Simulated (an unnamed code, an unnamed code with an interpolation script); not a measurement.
# Settings in Wannier-interpolated G0W0: KRb2InF6 (Fm-3m), part 2 of 2

How do the Wannier model and the GW settings move the interpolated bands of KRb2InF6 (Fm-3m)?

unnamed code; maximally localised Wannier functions, LDA, plane waves, PAW; PAW set soft_1. Known limits of the many-body steps: not at the basis limit; no spin-orbit coupling; coarse k mesh.

So far. Step 4 (Wannier model on 4×4×4): Near the gap the model misses directly solved bands by 15.5 meV r.m.s. and by 267 meV at most in the window tested. This tests the starting bands, not the corrections carried with them.

## 5. A faulty Wannier input

input.yaml

```yaml
crystal:
  lattice:
    - [0.0, 4.545515, 4.545515]
    - [4.545515, 0.0, 4.545515]
    - [4.545515, 4.545515, 0.0]
  atoms:
    - { symbol: K, position: [0.5, 0.5, 0.5] }
    - { symbol: Rb, position: [0.25, 0.25, 0.25] }
    - { symbol: Rb, position: [0.75, 0.75, 0.75] }
    - { symbol: In, position: [0.0, 0.0, 0.0] }
    - { symbol: F, position: [0.228, 0.228, 0.772] }
    - { symbol: F, position: [0.772, 0.772, 0.228] }
    - { symbol: F, position: [0.772, 0.228, 0.228] }
    - { symbol: F, position: [0.228, 0.772, 0.772] }
    - { symbol: F, position: [0.228, 0.772, 0.228] }
    - { symbol: F, position: [0.772, 0.228, 0.772] }
kpoints:
  mp_grid: { grid: [4, 4, 4] }
hamiltonian:
  xc: lda
  pseudopotentials: { kind: paw, paw: { folder: soft_1 }, xc_functional: pbe }
scf:
  occupations: { method: fixed }
  n_extra_bands: 99
output:
  wannier:
    kmesh: [4, 4, 4]
    projections:
      - { species: F, l: p, shell: 2 }
      - { species: In, l: s, shell: 5 }
      - { species: In, l: p, shell: 5 }
      - { species: K, l: s, shell: 4 }
      - { species: Rb, l: s, shell: 5 }
    minimise: true
    write_hr: true
    seedname: w
    conv_tol: 1.0e-06
    max_iter: 20000
    stability_check: false
    disentanglement:
      window: [-1.11, 6.45]
      frozen_window: [-1.11, 6.25]
      conv_tol: 1.0e-08
```

Command:

```sh
$ dft run input.yaml --threads 2 --pin off --max-ram 92160MiB --backend cuda --events-out ev --progress --plain --runs-dir out --devices 1 --max-vram 13GiB
```

Numbers of over 12 decimals in the logs are rounded to 6 here.

Output:

```text
scf.n_extra_bands = 99 over 41 filled bands (N_el = 82.0): the run solves 140 bands
GPUs: using 1 of 1 available (devices: 1).
Engine: dft, x86_64-unknown-linux-gnu
Pseudopotentials: kind: paw
Pseudopotential: K, paw, valence charge 9, recommended cutoff 420 eV (normal), soft_1/K.paw
Pseudopotential: Rb, paw, valence charge 9, recommended cutoff 420 eV (normal), soft_1/Rb.paw
Pseudopotential: In, paw, valence charge 13, recommended cutoff 420 eV (normal), soft_1/In.paw
Pseudopotential: F, paw, valence charge 7, recommended cutoff 420 eV (normal), soft_1/F.paw
Functional definition: SPW92
  exchange = slater_x
  correlation = pw_c
device memory: the entry about to start is reckoned to put 3.5 GiB on a device that reports 36.8 GiB free (of which the cap on the GPU budget leaves the run 13.0 GiB)
GPU FFT provider: cuFFT
GPU libraries: cuBLAS 13.8.2, cuFFT 12.4.0, cuSOLVER 12.3.4
Crystal: 10 atoms, lattice volume = 187.836 Å³
Basis set: ecut = 420 eV, 3695 PW (Γ)
Bands: 140, of which v1, the nominal top of the filled ones, is band 41 counted from 1 (40 counted from 0)
Symmetry: 48 space group operations
Space group: Fm-3m (ITA 225), of the structure as read, at distance tolerance 5.7e-5 Å
k-points: 8 of 64
Non-local potential: K, projectors of the file, l = 0: 3, l = 1: 2, l = 2: 2
Non-local potential: Rb, projectors of the file, l = 0: 3, l = 1: 2, l = 2: 2
Non-local potential: In, projectors of the file, l = 0: 2, l = 1: 2, l = 2: 2, l = 3: 1
Non-local potential: F, projectors of the file, l = 0: 2, l = 1: 2, l = 2: 1
[...]
NSCF: frozen V_eff on 8 k-points
[...]
device memory: the entry about to start is reckoned to put 2.8 GiB on a device that reports 37.6 GiB free (of which the cap on the GPU budget leaves the run 13.0 GiB)
NSCF: frozen V_eff on 11 k-points
the Wannier pass solved 11 of the 64 points of its mesh, and has the states at the others by symmetry: states obtained by the crystal's operations at points that were solved too leave a residual of 4.67e-13 eV (read by the count's bands and the next), within 6.67e-6 eV
SCF converged after 9 iterations
Free energy (F): -18068.119868 eV
Harris-Foulkes:  -18068.119868 eV  (|F-HF|=2.69e-9)
Internal energy: -18068.119868 eV  (E = F + TS)
E sigma→0 (E₀):  -18068.119868 eV
Fermi energy:    1.209837 eV
--- Per-component energies (eV) ---
  E_band       = -539.817426
  E_kinetic    = 2016.975687
  E_local      = -7076.267808  (includes V_loc(G=0)·N_el)
  E_nonlocal   = 1267.608504
  E_hartree    = 2596.261243
  E_xc         = -970.730050
  E_vxc        = -1095.774671  (∫ρ·V_xc dr)
  E_paw        = -11023.948310  (= ΣΔE_a)
  E_vpaw       = -844.881674  (= ΣTr[D̂ρ^β])
  E_aug_tail   = 0.004499  (compensation charges beyond the density's cutoff)
  E_ewald      = -4879.787696
  E_core_change = 1.764063  (= ΣΔE_core)
  E_smearing   = -0.000000  (= −TS)
  E_closure    = 0.000000  (closes the sum)
  Σ components = -18068.119868   (vs F -18068.119868, Δ=0.00e0)
--- Band table (eV; the first three rows and the last of 8) ---
  k-point 0: bands = [... 37 lower, 0.9073, 1.0929, 1.0929, 1.0929, 6.4496, 10.0176, 10.0176, 10.2629, ... 95 higher]
  k-point 1: bands = [... 37 lower, 1.0199, 1.0504, 1.0926, 1.0926, 7.0204, 9.7182, 10.3142, 10.3142, ... 95 higher]
  k-point 2: bands = [... 37 lower, 0.9480, 0.9943, 1.2098, 1.2098, 7.8587, 9.1050, 10.8037, 10.8037, ... 95 higher]
  k-point 7: bands = [... 37 lower, 0.7986, 0.9802, 0.9802, 1.1076, 8.0534, 9.7142, 9.7142, 10.5092, ... 95 higher]
```

Wall time 9.4 s (1 × NVIDIA H100 80GB HBM3 (shared by 6 runs) with 2 threads of AMD EPYC 7R13 (Zen 3), shared host); peak memory 1.1 GiB.

The self-consistent loop converged; the step after it was not made. The program's words: output.wannier: at mesh point 0 (counted from 0) output.wannier.disentanglement.window holds 18 states for 25 functions, beside 0 of inner shells that are left out. Raise the window's top, and output.wannier.disentanglement.top_band where it is typed. No Wannier file is written

The fault put into this input: an outer window with too few states.

## 6. G0W0: 4×4×4 mesh, 783 empty bands, screening to 150 eV, PAW set soft_1 files

Now the one-shot GW correction: screening in the RPA, then the self-energy of the levels asked for.

This step: G0W0 on LDA, plane waves, PAW; PAW set soft_1.

input.yaml, the sections that differ from step 5:

```yaml
scf:
  occupations: { method: fixed }
gw:
  n_empty_bands: 783
  ecut_chi: 150.0
  qp_bands: [v17, c3]
  screening: { model: contour_deformation }
# crystal, kpoints, hamiltonian: as in step 5
# output: removed
```

Output:

```text
GPUs: using 1 of 1 available (devices: 1).
[...]
GPU FFT provider: cuFFT
GPU libraries: cuBLAS 13.8.2, cuFFT 12.4.0, cuSOLVER 12.3.4
Crystal: 10 atoms, lattice volume = 187.836 Å³
Basis set: ecut = 420 eV, 3695 PW (Γ)
Bands: 51, of which v1, the nominal top of the filled ones, is band 41 counted from 1 (40 counted from 0)
Symmetry: 48 space group operations
[...]
k-points: 8 of 64
[...]
0    32      0.6657   -30.6108     5.7660   -22.7750  0.7695    -1.4695    -1.4042  root
[...]
7    41      1.1075   -32.2277     5.0683   -25.2903  0.7843    -0.8041    -0.7615  root
     7    42      8.0534   -13.2068    -3.3607   -18.7471  0.8477    10.2625    10.2330  root
     7    43      9.7142    -7.1039    -3.1159   -12.0422  0.8686    11.5599    11.5366  root
     7    44      9.7142    -7.1039    -3.1159   -12.0422  0.8686    11.5599    11.5366  root
[key lines of the parts left out:]
SCF converged after 9 iterations
Free energy (F): -18068.119868 eV
Fermi energy:    1.209790 eV
```

Run time: 48 s. Hardware: 1 × NVIDIA H100 80GB HBM3 (shared by 6 runs) with 2 threads; peak memory 2.1 GiB; 66 s of CPU time.

The G0W0 gap on the mesh is 8.816 eV.

## 7. G0W0: 2×2×2 mesh, 783 empty bands, screening to 150 eV, PAW set soft_1 files

input.yaml, as its differences from that of step 6:

```diff
@@ -17,3 +17,3 @@
 kpoints:
-  mp_grid: { grid: [4, 4, 4] }
+  mp_grid: { grid: [2, 2, 2] }
 hamiltonian:
```

Output:

```text
GPUs: using 1 of 1 available (devices: 1).
[...]
GPU FFT provider: cuFFT
GPU libraries: cuBLAS 13.8.2, cuFFT 12.4.0, cuSOLVER 12.3.4
Crystal: 10 atoms, lattice volume = 187.836 Å³
Basis set: ecut = 420 eV, 3695 PW (Γ)
Bands: 51, of which v1, the nominal top of the filled ones, is band 41 counted from 1 (40 counted from 0)
Symmetry: 48 space group operations
[...]
k-points: 3 of 8
[...]
1    32      0.4742   -29.9154     5.6343   -22.1942  0.7713    -1.6803    -1.6127  root
[...]
2    41      1.0867   -31.3792     5.7736   -23.5777  0.7716    -0.9998    -0.9412  root
     2    42      7.9619   -12.8663    -3.4148   -18.4477  0.8483    10.1587    10.1284  root
     2    43      9.1673    -6.9345    -3.0835   -11.7778  0.8698    10.9484    10.9270  root
     2    44     10.3734    -6.9705    -3.1522   -12.0423  0.8654    12.3211    12.2930  root
[key lines of the parts left out:]
SCF converged after 9 iterations
Free energy (F): -18068.113411 eV
Fermi energy:    1.212954 eV
```

The job ended after 13 s (1 × NVIDIA H100 80GB HBM3 (shared by 6 runs) with 2 threads; peak memory 1.6 GiB).

The G0W0 gap on the mesh is 8.836 eV.

## 8. G0W0: 4×4×4 mesh, 364 empty bands, screening to 90 eV, PAW set soft_1 files

input.yaml, as its differences from that of step 7:

```diff
@@ -17,3 +17,3 @@
 kpoints:
-  mp_grid: { grid: [2, 2, 2] }
+  mp_grid: { grid: [4, 4, 4] }
 hamiltonian:
@@ -24,4 +24,4 @@
 gw:
-  n_empty_bands: 783
-  ecut_chi: 150.0
+  n_empty_bands: 364
+  ecut_chi: 90
   qp_bands: [v17, c3]
```

Output:

```text
GPUs: using 1 of 1 available (devices: 1).
[...]
GPU FFT provider: cuFFT
GPU libraries: cuBLAS 13.8.2, cuFFT 12.4.0, cuSOLVER 12.3.4
Crystal: 10 atoms, lattice volume = 187.836 Å³
Basis set: ecut = 420 eV, 3695 PW (Γ)
Bands: 51, of which v1, the nominal top of the filled ones, is band 41 counted from 1 (40 counted from 0)
Symmetry: 48 space group operations
[...]
k-points: 8 of 64
[...]
0    32      0.6657   -30.6108     5.8659   -22.7750  0.7730    -1.3636    -1.3043  root
[...]
7    41      1.1075   -32.2277     5.1935   -25.2903  0.7895    -0.6730    -0.6364  root
     7    42      8.0534   -13.2068    -3.1868   -18.7471  0.8511    10.4432    10.4069  root
     7    43      9.7142    -7.1039    -3.0485   -12.0422  0.8696    11.6301    11.6040  root
     7    44      9.7142    -7.1039    -3.0485   -12.0422  0.8696    11.6301    11.6040  root
[key lines of the parts left out:]
SCF converged after 9 iterations
Free energy (F): -18068.119868 eV
Fermi energy:    1.209790 eV
```

The job ended after 19 s (1 × NVIDIA H100 80GB HBM3 (shared by 6 runs) with 2 threads; peak memory 1.5 GiB).

The G0W0 gap on the mesh is 8.754 eV.

## 9. G0W0: 4×4×4 mesh, 783 empty bands, screening to 150 eV, plasmon pole, PAW set soft_1 files

input.yaml, as its differences from that of step 8:

```diff
@@ -24,5 +24,5 @@
 gw:
-  n_empty_bands: 364
-  ecut_chi: 90
+  n_empty_bands: 783
+  ecut_chi: 150.0
   qp_bands: [v17, c3]
-  screening: { model: contour_deformation }
+  screening: { model: godby_needs }
```

Output:

```text
GPUs: using 1 of 1 available (devices: 1).
[...]
GPU FFT provider: cuFFT
GPU libraries: cuBLAS 13.8.2, cuFFT 12.4.0, cuSOLVER 12.3.4
Crystal: 10 atoms, lattice volume = 187.836 Å³
Basis set: ecut = 420 eV, 3695 PW (Γ)
Bands: 51, of which v1, the nominal top of the filled ones, is band 41 counted from 1 (40 counted from 0)
Symmetry: 48 space group operations
[...]
k-points: 8 of 64
[...]
0    32      0.6657   -30.6108     5.7516   -22.7750  0.7936    -1.4515    -1.4186  root
[...]
7    41      1.1075   -32.2277     5.1154   -25.2903  0.8026    -0.7350    -0.7144  root
     7    42      8.0534   -13.2068    -3.2533   -18.7471  0.8549    10.3570    10.3404  root
     7    43      9.7142    -7.1039    -3.0603   -12.0422  0.8776    11.6044    11.5922  root
     7    44      9.7142    -7.1039    -3.0603   -12.0422  0.8776    11.6044    11.5922  root
[key lines of the parts left out:]
SCF converged after 9 iterations
Free energy (F): -18068.119868 eV
Fermi energy:    1.209790 eV
```

It took 2.5 min on 1 × NVIDIA H100 80GB HBM3 (shared by 6 runs) with 2 threads; peak memory 6 GiB.

The G0W0 gap on the mesh is 8.816 eV.

## 10. Interpolated results

Times are wall times on 1 × NVIDIA H100 80GB HBM3 (shared by 6 runs) with 2 threads of AMD EPYC 7R13 (Zen 3), shared host, good to a factor of about two.

```
GW mesh  empty bands  cutoff (eV)            frequency  gap on mesh (eV)  gap over zone (eV)  direct gap (eV)  valence width (eV)  GW time
  4×4×4          783          150  contour deformation             8.816               8.816            9.082               2.269     48 s
  2×2×2          783          150  contour deformation             8.836               8.838            9.104               2.266     13 s
  4×4×4          364           90  contour deformation             8.754               8.754            9.044               2.303     19 s
  4×4×4          783          150         plasmon pole             8.816               8.816            9.122               2.399  2.5 min
```

## 11. What came out

| Property | Result |
| --- | --- |
| 4×4×4 mesh, 783 empty bands, screening to 150 eV, PAW set soft_1 files | 8.82 eV |
| 2×2×2 mesh, 783 empty bands, screening to 150 eV, PAW set soft_1 files | 8.84 eV |
| 4×4×4 mesh, 364 empty bands, screening to 90 eV, PAW set soft_1 files | 8.75 eV |
| 4×4×4 mesh, 783 empty bands, screening to 150 eV, plasmon pole, PAW set soft_1 files | 8.82 eV |

In words: The largest change, −0.06 eV in the gap over the zone, comes with 4×4×4 mesh, 364 empty bands, screening to 90 eV, PAW set soft_1 files. The first run is a reference, not a converged one, and where a row moves several settings no single cause can be named. Rows on another GW mesh add that mesh's corrections to the bands of the one model. With 2×2×2 mesh, 783 empty bands, screening to 150 eV, PAW set soft_1 files the gap over the zone moves by +0.02 eV and that on the mesh by +0.02 eV. With 4×4×4 mesh, 364 empty bands, screening to 90 eV, PAW set soft_1 files the gap over the zone moves by −0.06 eV and that on the mesh by −0.06 eV. With 4×4×4 mesh, 783 empty bands, screening to 150 eV, plasmon pole, PAW set soft_1 files the gap over the zone moves by +0.00 eV and that on the mesh by −0.0001 eV. Gaps over the zone and on the mesh differ where an edge lies off the mesh, or where a GW run starts from another density: the starting gap over the zone is 5.240 eV, on the GW meshes it is 5.240 eV and 5.238 eV. The many-body steps are scalar-relativistic: spin-orbit coupling is not in them.

[Paths, hosts, dates, memory and timing lines, banners, echoed tables and standing remarks are left out of the program output.]

[Logs are printed without paths, hosts, clocks, repeated set-up lines and the standing remarks that a program may print on its own settings, such as how far it seeks lower states.]

[Runs of the session that timed out or met a known fault of the program may be left out.]

[Hosts, paths, dates, database ids (printed as entryN), source tags and the programs' standing remarks are cut or masked in the printed files.]
